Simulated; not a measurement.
G0W0 rungs for HfO2 (P4_2/nmc).

The structure is tetragonal, space group P4_2/nmc (No. 137). Conventional cell: a = 3.558 Å, b = 3.558 Å, c = 5.172 Å, α = 90.00°, β = 90.00°, γ = 90.00°. Hf has 8 O at 2.05 to 2.37 Å nearest. O has 4 Hf at 2.05 to 2.37 Å nearest. Farther neighbours and most contacts between anions are not listed.

```xyz
6
Lattice="3.5580 0.0000 0.0000 0.0000 3.5580 0.0000 0.0000 0.0000 5.1719" Properties=species:S:1:pos:R:3 pbc="T T T"
Hf    1.7790    1.7790    2.5859
Hf    0.0000    0.0000    0.0000
O     0.0000    1.7790    3.6059
O     1.7790    0.0000    4.1519
O     1.7790    0.0000    1.5660
O     0.0000    1.7790    1.0199
```

The cell and positions are those that the Materials Project relaxed with its own functionals (PBE, PBE+U or r2SCAN), kept fixed. This is not the form that HfO2 usually takes at ambient conditions. Spin-orbit coupling is left out unless a run names it.

Runs so far (start PBE, PAW set soft_1 files, 6×6×4 mesh). Times are wall times on 1 × NVIDIA H100 80GB HBM3 (shared by 6 runs) with 2 threads of AMD EPYC 7R13 (Zen 3), shared host, good to a factor of about two.

```csv
bands summed,cutoff (eV),gap on the mesh (eV),time
123,69,6.184,16 s
279,138,6.214,25 s
```

Q: What should the next rung give, with 556 bands and screening to 230 eV, and where is the limit?

The error falls about as one over the bands when the cutoff rises with them. A line through the two highest rungs given predicts 6.226 eV; the run gave 6.294 eV, a miss of 0.069 eV, so the law fails here: the steps don't follow it yet. The two highest rungs put the limit near 6.375 eV, the pair below near 6.238 eV; neither can be trusted until a further rung is run.

Gaps are over the mesh's points; an edge off the mesh would be missed. Limits: not at the basis limit; no spin-orbit coupling.

[Paths, hosts, dates, memory and timing lines, banners, echoed tables and standing remarks are left out of the program output.]

[Logs are printed without paths, hosts, clocks, repeated set-up lines and the standing remarks that a program may print on its own settings, such as how far it seeks lower states.]

[Runs of the session that timed out or met a known fault of the program may be left out.]

[Cells called generated may have been cut or substituted from an entry of the Crystallography Open Database or the Materials Project.]

[Hosts, paths, dates, database ids (printed as entryN), source tags and the programs' standing remarks are cut or masked in the printed files.]
